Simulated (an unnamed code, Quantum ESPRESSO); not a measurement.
# Polarisability and absorbance of two-dimensional ZrSeS (model structure), part 4 of 4

Wanted: the polarisability per area and the absorbance of a ZrSeS (model structure) sheet. The structure is a model built here, which may or may not match a known phase. The cell is first relaxed with the unnamed code.

Quantum ESPRESSO 7.5; DFT, PBE, plane waves with norm-conserving potentials (PseudoDojo), scalar-relativistic, independent-particle optical response without local fields and without the non-local commutator.

So far. Step 3 (Ground state): There is a gap, 0.77 eV on this mesh (points off the mesh can give less), so no carriers' term is needed.

### Step 6. Dielectric function

With the density converged, the vertical transitions are summed over the zone.

This step: DFT, PBE, plane waves with norm-conserving potentials (PseudoDojo), scalar-relativistic, independent-particle optical response without local fields and without the non-local commutator (Quantum ESPRESSO 7.5).

File epsilon.in:

```
&inputpp
  prefix = 'x'
  outdir = './tmp'
  calculation = 'eps'
/
&energy_grid
  smeartype = 'gauss'
  intersmear = 0.2
  wmin = 0.0
  wmax = 15
  nw = 500
/
```

Launch:

```console
$ mpirun -n 4 epsilon.x -nk 4 -in epsilon.in
```

The program printed:

```text
[banner, memory and clock lines left out]

     Broadcasting variables...

     IMPORTANT: XC functional enforced from input :
     Exchange-correlation= PBE
                           (   1   4   3   4   0   0   0)
     Any further DFT definition will be discarded

     G-vector sticks info

     Fermi energy [eV] is: -1.41820
     The system is a dielectric...
     metallic system: redefining wmin =     0.000000

     Performing eps calculation...

     xx,yy,zz plasmon frequences [eV] are:     9.386125762    9.386125762    9.342952032
```

This step gave:

```
static polarisability along x : 6.636 Å
```

The absorbance of the free sheet, E ∥ x or y has structure finer than the step of the table below, so its rows give means over 0.5 eV, whole bins alone (the curve runs from 0 to 15 eV). Peaks (eV: height): 2.10: 13.1, 5.41: 17.7, 8.81: 10.9, 12.20: 10.5.

Sum at mesh points, not converged in k; values under the direct gap are tails of Lorentzian lines. The absorbance of the free sheet, E ∥ x or y by photon energy; means over each step:

```
photon energy (eV)  absorbance of the free sheet, E ∥ x or y (%)
               0.5                                        0.0572
               1.0                                         0.655
               1.5                                          4.82
               2.0                                          12.3
               2.5                                          5.53
               3.0                                          3.78
               3.5                                          5.05
               4.0                                          8.39
               4.5                                          10.8
               5.0                                          14.8
               5.5                                          15.9
               6.0                                          13.6
               6.5                                          8.96
               7.0                                          7.61
               7.5                                          8.37
               8.0                                          7.70
               8.5                                          9.14
               9.0                                          9.61
               9.5                                          8.83
              10.0                                          9.33
              10.5                                          8.22
              11.0                                          8.03
              11.5                                          8.61
              12.0                                          9.21
              12.5                                          9.19
              13.0                                          8.86
              13.5                                          6.56
              14.0                                          5.82
              14.5                                          5.99
```

Sum at mesh points, not converged in k; values under the direct gap are tails of Lorentzian lines. The Im polarisability per area, E ∥ x or y by photon energy; read off at these points:

```
photon energy (eV)  Im polarisability per area, E ∥ x or y (Å)
              0.00                                           0
              0.50                                       0.152
              1.00                                       0.673
              1.50                                        4.82
              1.89                                        12.2
              2.00                                        11.0
              2.50                                        2.84
              3.00                                        1.66
              3.50                                        2.44
              4.00                                        3.82
              4.50                                        4.16
              5.00                                        5.38
              5.38                                        6.34
              5.50                                        5.77
              6.00                                        4.43
              6.50                                        2.45
              7.00                                        1.80
              7.50                                        1.81
              8.00                                        1.66
              8.50                                        1.87
              9.00                                        1.82
              9.50                                        1.60
             10.00                                        1.53
             10.50                                        1.18
             11.00                                        1.24
             11.50                                        1.22
             12.00                                        1.24
             12.50                                        1.26
             13.00                                        1.23
             13.50                                       0.824
             14.00                                       0.715
             14.50                                       0.681
             15.00                                       0.535
```

### Step 7. Outcome

| Item | Value |
| --- | --- |
| static polarisability along x | 6.64 Å |

In words: At this level (PBE, independent particles) the ZrSeS sheet has a static in-plane polarisability of 6.64 Å and absorbs 10.8 % of green light at normal incidence. Excitons and phonon-assisted transitions are missing, and so are local fields; PBE gaps are as a rule too small, which pulls the onset down and the polarisability up. epsilon.x leaves out the commutator of the non-local potential, so its intensities are off, as a rule too high. In the base run the cell is 18.9 Å high, and the in-plane polarisability is (ε − 1) times that height over 4π; a run in another cell uses its own height. The mesh misses the corner K of the hexagonal zone, so gaps read from it can be too wide where band edges lie there. The sum runs over mesh points 0.11 Å⁻¹ apart with no interpolation, so peaks are partly noise of the mesh; over so small a direct gap single mesh points weigh heavily, so ε∞, n and their changes from run to run can be far off.

[Machine, clock, banner and «Message from routine» lines are left out of the logs.]

[Logs are printed without paths, hosts, clocks, repeated set-up lines and the standing remarks that a program may print on its own settings, such as how far it seeks lower states.]

[Hosts, paths, dates, database ids (printed as entryN), source tags and the programs' standing remarks are cut or masked in the printed files.]
